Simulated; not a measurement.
# Dielectric response of GaP (110) films

How well do thin zincblende GaP (110) films screen a perpendicular field?

Method: plane-wave DFT, PBE, built-in PAW, in the first sound run; inputs show where later runs differ.

The experiments to compare with:

“Temperature dependence of the optical phonon reflection band in GaP” (2021, arxiv:2105.06662) quotes from earlier work for GaP, zinc blende (literature value (Refs. 34, 36)): static dielectric constant (static dielectric constant (paper prints symbol eps_inf but compares …) 11.147 [Literature value printed with the symbol eps_inf, but compared with the static constant …].

### 1. The structure

The cell holds 10 atoms: 5 Ga and 5 P. Its edges and angles: a = 3.854 Å, b = 5.450 Å, c = 25.707 Å, α = 90.0°, β = 90.0°, γ = 90.0°. It derives from GaP (zincblende GaP). Vacuum lies along c.

### 2. Relaxing the film, 10 atoms, units 5

The structure is relaxed first, because levels and dipoles at a surface follow the positions of the outer atoms.

The input, input.yaml:

```yaml
crystal:
  lattice:
    - [3.85373196, 0.0, 0.0]
    - [0.0, 5.45, 0.0]
    - [0.0, 0.0, 25.7074639149]
  atoms:
    - { symbol: Ga, position: [0.5, 0.5, 0.3500928769] }
    - { symbol: P, position: [0.0, 0.75, 0.3500928769] }
    - { symbol: Ga, position: [0.0, 0.0, 0.4250464385] }
    - { symbol: P, position: [0.5, 0.25, 0.4250464385] }
    - { symbol: Ga, position: [0.5, 0.5, 0.5] }
    - { symbol: P, position: [0.0, 0.75, 0.5] }
    - { symbol: Ga, position: [0.0, 0.0, 0.5749535615] }
    - { symbol: P, position: [0.5, 0.25, 0.5749535615] }
    - { symbol: Ga, position: [0.5, 0.5, 0.6499071231] }
    - { symbol: P, position: [0.0, 0.75, 0.6499071231] }
kpoints:
  mp_grid: { grid: [8, 6, 1] }
hamiltonian:
  xc: pbe
scf:
  occupations: { method: fixed }
  convergence: { dr2_threshold: 1.0e-09 }
efield:
  axis: 3
  dipole_correction: true
  ramp_position: 0.97
  ramp_width: 0.06
relax:
  f_tol: 0.003
  max_steps: 100
output:
  write_potential: true
  write_density: true
  volumetric_format: npy
```

Run with:

```
$ dft run input.yaml --threads 16 --pin off --max-ram 32768MiB --backend cpu --events-out ev --progress --plain --runs-dir out
```

Numbers of over 12 decimals in the logs are rounded to 6 here.

Output:

```text
Engine: dft, aarch64-unknown-linux-gnu
Pseudopotentials: kind: paw
Pseudopotential: Ga, paw, valence charge 13, recommended cutoff 420 eV (normal), Ga.paw
Pseudopotential: P, paw, valence charge 5, recommended cutoff 420 eV (normal), P.paw
Functional definition: PBE
  parameter kappa = 0.804
  parameter beta = 0.066725
  exchange = pbe_x(kappa = kappa, mu = beta*pi^2/3)
  correlation = pbe_c(beta = beta)
Crystal: 10 atoms, lattice volume = 539.930 Å³
Basis set: ecut = 420 eV, 10575 PW (Γ), exchange–correlation on 54×80×360 points (8 copies of the dense FFT grid, shifted against one another)
Bands: 55, of which v1, the nominal top of the filled ones, is band 45 counted from 1 (44 counted from 0)
Symmetry: 2 space group operations
k-points: 20 of 48 (time reversal used)
Non-local potential: Ga, projectors of the file, l = 0: 2, l = 1: 2, l = 2: 3, l = 3: 1
Non-local potential: P, projectors of the file, l = 0: 2, l = 1: 2, l = 2: 2
PAW form: soft (Blöchl's): semilocal exchange-correlation on the pseudo side does not see the compensation charge
PAW one-centre angular grid: Ga, 590 points (default); XC on 64 Gauss nodes
PAW one-centre angular grid: P, 110 points (default); XC on 64 Gauss nodes
Initial density: superposition of atomic densities (neutral atoms: chi_scale 0, normalization atom), corrected by the library's trained network
Initial wavefunctions: pseudopotential atomic-orbital guess
Functional: x = pbe(κ = 0.804, μ = 0.219515), c = pbe(β = 0.066725)
SCF iter   1: F=—  HF=-22694.395928 eV  |F-HF|=—  |Δ(HF+E_count)|=         —  Δρ=2.23e-3  dr2=6.14e-2  ethr=1.77e-3  p=0.000 e·Å  D=9.01e-15 V/Å  ΔV_dip=-0.00 eV  dr2_dipole=2.41e-8  V_vac-E_F(+/−)=4.91/4.91 eV  ⟨swp⟩=6.0  Hψ=4383  notcnv=0  defer=160
efield: sawtooth ramp at fractional position 0.9700 (set: `efield.ramp_position`, or a place that a band, a saddle search or an elastic batch's reference lends), width 0.0600; the density the first Hamiltonian is built on has a dipole p = 0.000 e·Å; the dipole correction subtracts the counter field D = 9.01e-15 V/Å, which shifts the + side's vacuum level by -0.00 eV against the − side's; the planar-averaged density in the ramp window peaks in size at 1.1e-6 e/Å³
preconditioner: auto → Resta (q_TF=auto, 2.024 Å⁻¹)  ε∞=2.3  [insulator: Δε(μ)=0.282 eV  Ē_g=13.468 eV  n_scr=72 (ndim 8)  ℏωp=15.2 eV  f_vac=0.569  ε∞_Penn≈2.3  vacuum switching on, ρ_ref=1.3e-2 e/Å³]
SCF iter   2: F=—  HF=-22694.379826 eV  |F-HF|=—  |Δ(HF+E_count)|=   1.61e-2  Δρ=1.02e-3  dr2=1.22e-2  ethr=6.83e-5  p=0.000 e·Å  D=3.09e-5 V/Å  ΔV_dip=-0.00 eV  dr2_dipole=2.73e-7  V_vac-E_F(+/−)=4.91/4.91 eV  ⟨swp⟩=3.1  Hψ=2200  notcnv=0  defer=160  κ⁻¹=1.0e0(r=1)
density mixer auto → broyden: gapped, with many states about μ (density of states about μ 0.50 of a free-electron gas's, 72 screened modes)
SCF iter   3: F=—  HF=-22694.379216 eV  |F-HF|=—  |Δ(HF+E_count)|=   6.10e-4  Δρ=5.12e-4  dr2=3.17e-3  ethr=1.36e-5  p=-0.000 e·Å  D=-5.39e-5 V/Å  ΔV_dip=0.00 eV  dr2_dipole=1.16e-6  V_vac-E_F(+/−)=4.89/4.89 eV  ⟨swp⟩=4.2  Hψ=2085  notcnv=0  defer=160  κ⁻¹=1.2e-1(r=2)
SCF iter   4: F=—  HF=-22694.379553 eV  |F-HF|=—  |Δ(HF+E_count)|=   3.36e-4  Δρ=2.55e-4  dr2=4.54e-4  ethr=3.53e-6  p=0.000 e·Å  D=1.21e-4 V/Å  ΔV_dip=-0.00 eV  dr2_dipole=5.39e-6  V_vac-E_F(+/−)=4.91/4.91 eV  ⟨swp⟩=2.2  Hψ=1250  notcnv=0  defer=160  κ⁻¹=1.2e-2(r=3)
SCF iter   5: F=—  HF=-22694.379825 eV  |F-HF|=—  |Δ(HF+E_count)|=   2.72e-4  Δρ=8.59e-5  dr2=1.46e-4  ethr=5.05e-7  p=-0.001 e·Å  D=-3.94e-4 V/Å  ΔV_dip=0.01 eV  dr2_dipole=5.82e-5  V_vac-E_F(+/−)=4.91/4.90 eV  ⟨swp⟩=2.6  Hψ=2065  notcnv=0  defer=160  κ⁻¹=4.8e-3(r=4)
SCF iter   6: F=—  HF=-22694.379839 eV  |F-HF|=—  |Δ(HF+E_count)|=   1.44e-5  Δρ=5.82e-5  dr2=8.18e-5  ethr=1.62e-7  p=0.001 e·Å  D=3.07e-4 V/Å  ΔV_dip=-0.01 eV  dr2_dipole=3.51e-5  V_vac-E_F(+/−)=4.90/4.91 eV  ⟨swp⟩=2.0  Hψ=1173  notcnv=0  defer=160  κ⁻¹=8.0e-4(r=5)
SCF iter   7: F=—  HF=-22694.379846 eV  |F-HF|=—  |Δ(HF+E_count)|=   6.85e-6  Δρ=2.38e-5  dr2=2.85e-6  ethr=9.09e-8  p=-0.000 e·Å  D=-1.51e-5 V/Å  ΔV_dip=0.00 eV  dr2_dipole=8.23e-8  V_vac-E_F(+/−)=4.91/4.91 eV  ⟨swp⟩=2.0  Hψ=1117  notcnv=0  defer=160  κ⁻¹=7.5e-5(r=6)
SCF iter   8: F=—  HF=-22694.379738 eV  |F-HF|=—  |Δ(HF+E_count)|=   1.08e-4  Δρ=7.51e-6  dr2=2.37e-7  ethr=3.17e-9  p=-0.000 e·Å  D=-3.47e-8 V/Å  ΔV_dip=0.00 eV  dr2_dipole=4.15e-12  V_vac-E_F(+/−)=4.91/4.91 eV  ⟨swp⟩=2.0  Hψ=1924  notcnv=0  defer=160  κ⁻¹=5.4e-6(r=7)
SCF iter   9: F=—  HF=-22694.379738 eV  |F-HF|=—  |Δ(HF+E_count)|=   3.86e-7  Δρ=2.83e-6  dr2=3.25e-8  ethr=2.63e-10  p=-0.000 e·Å  D=-2.54e-7 V/Å  ΔV_dip=0.00 eV  dr2_dipole=1.93e-11  V_vac-E_F(+/−)=4.91/4.91 eV  ⟨swp⟩=2.0  Hψ=1896  notcnv=0  defer=160  κ⁻¹=7.8e-7(r=8)
SCF iter  10: F=—  HF=-22694.379738 eV  |F-HF|=—  |Δ(HF+E_count)|=   5.94e-8  Δρ=6.57e-7  dr2=2.02e-9  ethr=3.61e-11  p=0.000 e·Å  D=1.65e-7 V/Å  ΔV_dip=-0.00 eV  dr2_dipole=9.72e-12  V_vac-E_F(+/−)=4.91/4.91 eV  ⟨swp⟩=2.0  Hψ=1832  notcnv=0  defer=160  κ⁻¹=2.9e-7(r=8)
SCF iter  11: F=-22694.379738 eV  HF=-22694.379738 eV  |F-HF|=6.58e-10  |Δ(HF+E_count)|=   4.05e-9  Δρ=2.94e-7  dr2=3.90e-10  ethr=1.11e-12  p=-0.000 e·Å  D=-5.68e-8 V/Å  ΔV_dip=0.00 eV  dr2_dipole=3.08e-13  V_vac-E_F(+/−)=4.91/4.91 eV  ⟨swp⟩=9.0  Hψ=7035  notcnv=0
SCF 1 converged in 11 iterations: F = -22694.379738 eV  dr2 = 3.90e-10
  greatest PAW one-centre occupation: 0.995 electrons in one spin orbital (limit 2), on the Ga atom at site 8 (counted from 0), in its partial waves of l = 2
relax step   1: F+E_penalty+E_count = -22694.37973844 eV  Δ(F+E_penalty+E_count) = +0.000e0 eV  max|allowed force component| = 1.529e0 eV/Å  Δτ_max = 0.0000 Å  (11 SCF iters, accepted)
Initial density: handed on by an earlier stage of this run
Initial wavefunctions: those handed on with the density
iter 1 solved again at ethr=1.43e-4 eV; its pass at ethr=3.10e-3 eV (dr2=1.29e-1 eV) is discarded
SCF iter   1: F=—  HF=-22695.436135 eV  |F-HF|=—  |Δ(HF+E_count)|=         —  Δρ=6.76e-3  dr2=1.28e-1  ethr=1.43e-4  p=-0.000 e·Å  D=-5.68e-8 V/Å  ΔV_dip=0.00 eV  dr2_dipole=4.73e-12  V_vac-E_F(+/−)=5.04/5.04 eV  ⟨swp⟩=1.1  Hψ=4168  notcnv=0  defer=160
[...]
relax step   4: F+E_penalty+E_count = -22695.76325494 eV  Δ(F+E_penalty+E_count) = -6.712e-3 eV  max|allowed force component| = 2.941e-1 eV/Å  Δτ_max = 0.0866 Å  (10 SCF iters, accepted)
[...]
relax step   5: F+E_penalty+E_count = -22695.78273471 eV  Δ(F+E_penalty+E_count) = -1.948e-2 eV  max|allowed force component| = 2.176e-2 eV/Å  Δτ_max = 0.0597 Å  (10 SCF iters, accepted)
SCF iter   1: F=—  HF=-22695.783043 eV  |F-HF|=—  |Δ(HF+E_count)|=         —  Δρ=1.37e-4  dr2=7.68e-5  ethr=6.21e-7  p=0.000 e·Å  D=4.50e-8 V/Å  ΔV_dip=-0.00 eV  dr2_dipole=2.87e-13  V_vac-E_F(+/−)=5.26/5.26 eV  ⟨swp⟩=3.9  Hψ=2743  notcnv=0  defer=160
efield: sawtooth ramp at fractional position 0.9700 (set: `efield.ramp_position`, or a place that a band, a saddle search or an elastic batch's reference lends), width 0.0600; the density the first Hamiltonian is built on has a dipole p = 0.000 e·Å; the dipole correction subtracts the counter field D = 4.50e-8 V/Å, which shifts the + side's vacuum level by -0.00 eV against the − side's; the planar-averaged density in the ramp window peaks in size at 6.5e-7 e/Å³
preconditioner: auto → Resta (q_TF=auto, 2.024 Å⁻¹)  ε∞=2.3  [insulator: Δε(μ)=0.973 eV  Ē_g=13.507 eV  n_scr=72 (ndim 8)  ℏωp=15.2 eV  f_vac=0.576  ε∞_Penn≈2.3  vacuum switching on, ρ_ref=1.3e-2 e/Å³]
SCF iter   2: F=—  HF=-22695.783033 eV  |F-HF|=—  |Δ(HF+E_count)|=   1.02e-5  Δρ=6.97e-5  dr2=2.07e-5  ethr=8.53e-8  p=-0.000 e·Å  D=-5.78e-8 V/Å  ΔV_dip=0.00 eV  dr2_dipole=7.25e-13  V_vac-E_F(+/−)=5.25/5.25 eV  ⟨swp⟩=2.0  Hψ=1420  notcnv=0  defer=160  κ⁻¹=1.0e0(r=1)
density mixer auto → broyden: gapped, where msr1 would fit the directions that read negative (density of states about μ 0.07 of a free-electron gas's, 72 screened modes)
SCF iter   3: F=—  HF=-22695.783030 eV  |F-HF|=—  |Δ(HF+E_count)|=   3.27e-6  Δρ=3.72e-5  dr2=6.24e-6  ethr=2.29e-8  p=0.000 e·Å  D=8.63e-8 V/Å  ΔV_dip=-0.00 eV  dr2_dipole=1.94e-12  V_vac-E_F(+/−)=5.26/5.26 eV  ⟨swp⟩=2.0  Hψ=1272  notcnv=0  defer=146  κ⁻¹=1.6e-1(r=2)
SCF iter   4: F=—  HF=-22695.782917 eV  |F-HF|=—  |Δ(HF+E_count)|=   1.13e-4  Δρ=1.00e-5  dr2=4.51e-7  ethr=6.93e-9  p=-0.000 e·Å  D=-1.56e-7 V/Å  ΔV_dip=0.00 eV  dr2_dipole=5.41e-12  V_vac-E_F(+/−)=5.26/5.26 eV  ⟨swp⟩=2.0  Hψ=1266  notcnv=0  defer=147  κ⁻¹=9.2e-3(r=3)
SCF iter   5: F=—  HF=-22695.782917 eV  |F-HF|=—  |Δ(HF+E_count)|=   6.09e-8  Δρ=2.24e-6  dr2=3.48e-8  ethr=5.01e-10  p=0.000 e·Å  D=4.00e-7 V/Å  ΔV_dip=-0.00 eV  dr2_dipole=2.75e-11  V_vac-E_F(+/−)=5.26/5.26 eV  ⟨swp⟩=2.8  Hψ=1740  notcnv=0  defer=147  κ⁻¹=5.7e-4(r=4)
SCF iter   6: F=—  HF=-22695.782917 eV  |F-HF|=—  |Δ(HF+E_count)|=   8.55e-9  Δρ=8.90e-7  dr2=3.32e-9  ethr=3.87e-11  p=-0.000 e·Å  D=-9.01e-7 V/Å  ΔV_dip=0.00 eV  dr2_dipole=1.27e-10  V_vac-E_F(+/−)=5.26/5.26 eV  ⟨swp⟩=2.6  Hψ=1927  notcnv=0  defer=147  κ⁻¹=6.1e-5(r=5)
SCF iter   7: F=—  HF=-22695.782917 eV  |F-HF|=—  |Δ(HF+E_count)|=   2.12e-9  Δρ=3.33e-7  dr2=1.15e-9  ethr=1.11e-12  p=0.000 e·Å  D=1.38e-6 V/Å  ΔV_dip=-0.00 eV  dr2_dipole=3.02e-10  V_vac-E_F(+/−)=5.26/5.26 eV  ⟨swp⟩=8.7  Hψ=6920  notcnv=0  κ⁻¹=2.8e-5(r=6)
SCF iter   8: F=-22695.782917 eV  HF=-22695.782917 eV  |F-HF|=1.13e-10  |Δ(HF+E_count)|=  3.38e-10  Δρ=1.50e-7  dr2=1.93e-10  ethr=1.11e-12  p=-0.000 e·Å  D=-5.59e-7 V/Å  ΔV_dip=0.00 eV  dr2_dipole=4.77e-11  V_vac-E_F(+/−)=5.26/5.26 eV  ⟨swp⟩=7.8  Hψ=5879  notcnv=0
SCF 6 converged in 8 iterations: F = -22695.782917 eV  dr2 = 1.93e-10
relax step   6: F+E_penalty+E_count = -22695.78291685 eV  Δ(F+E_penalty+E_count) = -1.821e-4 eV  max|allowed force component| = 1.709e-3 eV/Å  Δτ_max = 0.0035 Å  (8 SCF iters, accepted)
NSCF: frozen V_eff on 20 k-points
the band table was solved once a step of the walk had ended and its energy, with any forces and stress, was formed, with the checks that follow a solve (6086 applications of the Hamiltonian). They found nothing against the state; the energy, forces and stress were not computed again (output.eigenvalues in the input reference)
WARN: The output density's exchange-correlation potential varies sharply where the density is thin. Do not read a vacuum level from v_tot or v_xc, or from such a field of the output density. On a cell that repeats whose density bears no net charge and no dipole along the vacuum's axis use v_es (v_loc + v_h of the components); under efield.dipole_correction with no amplitude use v_es + v_field, which holds any externa [...]
SCF converged after 8 iterations
Stability not checked: this state was not tested for a lower state beside it, because the mixer in use, unlike msr1, does not test its closes by its own steps (another_mixer; see scf.mixing.algorithm and scf.lower_state_search)
Free energy (F): -22695.782917 eV
Harris-Foulkes:  -22695.782917 eV  (|F-HF|=1.13e-10)
Internal energy: -22695.782917 eV  (E = F + TS)
E sigma→0 (E₀):  -22695.782917 eV
Fermi energy:    -0.635778 eV
Dipole field:    D = 0.000005 V/Å  (p = 0.000015 e·Å, saw-weighted, corrected)
Work function:   Φ+ = 5.2568 eV   Φ− = 5.2569 eV
Levels:          The Fermi level and band energies are counted from a zero that moves with the ramp; work functions are not
--- Per-component energies (eV) ---
  E_band       = -974.461197
  E_kinetic    = 922.949400
  E_local      = -71998.555149  (includes V_loc(G=0)·N_el)
  E_nonlocal   = 2292.440403
  E_hartree    = 35244.503903
  E_xc         = -649.580003
  E_vxc        = -588.975678  (∫ρ·V_xc dr)
  E_paw        = -12789.573153  (= ΣΔE_a)
  E_vpaw       = -2091.328000  (= ΣTr[D̂ρ^β])
  E_aug_tail   = -0.000521  (compensation charges beyond the density's cutoff)
  E_efield     = 0.000000  (sawtooth field / dipole correction)
  E_vefield    = 0.000000  (∫n·V_field dr)
  E_ewald      = 24282.032203
  E_smearing   = -0.000000  (= −TS)
  E_closure    = -0.000000  (closes the sum)
  Σ components = -22695.782917   (vs F -22695.782917, Δ=0.00e0)
--- Forces (eV/Å), atoms counted from 1 ---
  atom   1  Ga     0.00000000     0.00029985    -0.00026997
  atom   2  P      0.00000000     0.00126653     0.00018973
  atom   3  Ga     0.00000000    -0.00171005    -0.00117214
  atom   4  P      0.00000000    -0.00012163    -0.00071577
  atom   5  Ga     0.00000000     0.00032821     0.00000334
  atom   6  P      0.00000000     0.00019224    -0.00000496
  atom   7  Ga     0.00000000    -0.00170892     0.00117801
  atom   8  P      0.00000000    -0.00012293     0.00070789
  atom   9  Ga     0.00000000     0.00030341     0.00027199
  atom  10  P      0.00000000     0.00126767    -0.00019240
  max |Σ_I F_I| component: 5.61e-6 eV/Å
--- Band table (eV; the first three rows and the last of 20) ---
  k-point 0: bands = [... 41 lower, -1.2160, -1.0970, -0.9804, -0.6358, 1.0551, 1.2034, 1.6036, 1.7605, ... 6 higher]
  k-point 1: bands = [... 41 lower, -1.3472, -1.0923, -1.0801, -0.8847, 1.1003, 1.5016, 1.6075, 1.8390, ... 6 higher]
  k-point 2: bands = [... 41 lower, -1.4377, -1.3972, -1.3871, -1.1347, 0.9676, 1.3318, 1.7501, 1.7793, ... 6 higher]
  k-point 19: bands = [... 41 lower, -2.4253, -2.0901, -1.4048, -1.3026, 0.6132, 1.7278, 1.9489, 2.5858, ... 6 higher]
--- Relaxed structure (6 steps of the walk, 6 accepted, 0 SCFs on fresh bases) ---
  F+E_penalty+E_count = -22695.78291685 eV   max|allowed force component| = 1.709e-3 eV/Å
  atoms:
    - { symbol: Ga, position: [0.500000, 0.550189, 0.363590] }
    - { symbol: P, position: [0.0, 0.761957, 0.339338] }
    - { symbol: Ga, position: [0.0, -0.024775, 0.421071] }
    - { symbol: P, position: [0.500000, 0.228946, 0.424052] }
    - { symbol: Ga, position: [0.500000, 0.480834, 0.500000] }
    - { symbol: P, position: [0.0, 0.736531, 0.500000] }
    - { symbol: Ga, position: [0.0, -0.024775, 0.578929] }
    - { symbol: P, position: [0.500000, 0.228946, 0.575948] }
    - { symbol: Ga, position: [0.500000, 0.550189, 0.636410] }
    - { symbol: P, position: [0.0, 0.761957, 0.660662] }
```

Wall time 24 s (16 threads of Arm Neoverse V2, shared host); peak memory 2.5 GiB; 6.1 min of CPU time.

The steps of the relaxation:

| step | energy less that of the first step (eV) | largest force component (eV/Å) |
| --- | --- | --- |
| 1 | 0.0000 | 1.5293 |
| 2 | -1.0365 | 0.8485 |
| 3 | -1.3768 | 0.3232 |
| 4 | -1.3835 | 0.2941 |
| 5 | -1.4030 | 0.0218 |
| 6 | -1.4032 | 0.0017 |

Forces are held to the 2 operations that the run works with; a distortion that breaks them can't arise in this run.

The atoms that moved most (Å):

| atom | dx | dy | dz | length |
| --- | --- | --- | --- | --- |
| Ga1 | 0.000 | 0.274 | 0.347 | 0.442 |
| Ga9 | 0.000 | 0.274 | -0.347 | 0.442 |
| P2 | 0.000 | 0.065 | -0.276 | 0.284 |
| P10 | 0.000 | 0.065 | 0.276 | 0.284 |
| Ga7 | 0.000 | -0.135 | 0.102 | 0.169 |
| Ga3 | 0.000 | -0.135 | -0.102 | 0.169 |
| P8 | 0.000 | -0.115 | 0.026 | 0.118 |
| P4 | 0.000 | -0.115 | -0.026 | 0.118 |

The relaxed structure:

```cif
data_structure
_symmetry_space_group_name_H-M 'P 1'
_symmetry_Int_Tables_number 1
_cell_length_a 3.8537
_cell_length_b 5.4500
_cell_length_c 25.7075
_cell_angle_alpha 90.000
_cell_angle_beta 90.000
_cell_angle_gamma 90.000
_cell_volume 539.93
loop_
_atom_site_label
_atom_site_type_symbol
_atom_site_fract_x
_atom_site_fract_y
_atom_site_fract_z
_atom_site_occupancy
Ga1 Ga 0.50000 0.55019 0.36359 1
P2 P 0.00000 0.76196 0.33934 1
Ga3 Ga 0.00000 0.97523 0.42107 1
P4 P 0.50000 0.22895 0.42405 1
Ga5 Ga 0.50000 0.48083 0.50000 1
P6 P 0.00000 0.73653 0.50000 1
Ga7 Ga 0.00000 0.97523 0.57893 1
P8 P 0.50000 0.22895 0.57595 1
Ga9 Ga 0.50000 0.55019 0.63641 1
P10 P 0.00000 0.76196 0.66066 1
```

This step gave:

```
gap on the k-mesh             : 0.9722 eV
dipole along the normal       : 1.52e-5 e·Å
ionisation energy, upper face : 5.257 eV
electron affinity, upper face : 4.285 eV
```

Running mean over 1.927 Å of the planar mean; the ramp of the sawtooth is left out. Electron's electrostatic potential energy less the highest filled level against z:

| z (Å) | electron's electrostatic potential energy less the highest filled level (eV) |
| --- | --- |
| 3.0 | 5.26 |
| 3.5 | 5.26 |
| 4.0 | 5.26 |
| 4.5 | 5.26 |
| 5.0 | 5.26 |
| 5.5 | 5.25 |
| 6.0 | 5.23 |
| 6.5 | 5.13 |
| 7.0 | 4.75 |
| 7.5 | 3.37 |
| 8.0 | 0.835 |
| 8.5 | -1.45 |
| 9.0 | -2.79 |
| 9.5 | -3.35 |
| 10.0 | -3.75 |
| 10.5 | -4.16 |
| 11.0 | -3.85 |
| 11.5 | -3.44 |
| 12.0 | -3.30 |
| 12.5 | -3.37 |
| 13.0 | -3.42 |
| 13.5 | -3.31 |
| 14.0 | -3.35 |
| 14.5 | -3.65 |
| 15.0 | -4.13 |
| 15.5 | -3.96 |
| 16.0 | -3.50 |
| 16.5 | -3.08 |
| 17.0 | -2.11 |
| 17.5 | -0.226 |
| 18.0 | 2.41 |
| 18.5 | 4.34 |
| 19.0 | 5.03 |
| 19.5 | 5.20 |
| 20.0 | 5.24 |
| 20.5 | 5.25 |
| 21.0 | 5.26 |
| 21.5 | 5.26 |
| 22.0 | 5.26 |
| 22.5 | 5.26 |

The relaxation took 6 steps and lowered the energy by 1.4 eV; the largest force on the free atoms ends at 0.0017 eV/Å.

The gap is 0.97 eV, with the valence edge 5.26 eV and the conduction edge 4.28 eV under the upper vacuum level.

(Continued in part 2 of 7.)

[Logs are printed without paths, hosts, clocks, repeated set-up lines and the standing remarks that a program may print on its own settings, such as how far it seeks lower states.]

[Hosts, paths, dates, database ids (printed as entryN), source tags and the programs' standing remarks are cut or masked in the printed files.]

[Maps of the electrostatic potential energy from the program leave out the sawtooth potential of an applied field or a dipole correction, so their vacuum need not be flat; planar profiles and work functions include it.]
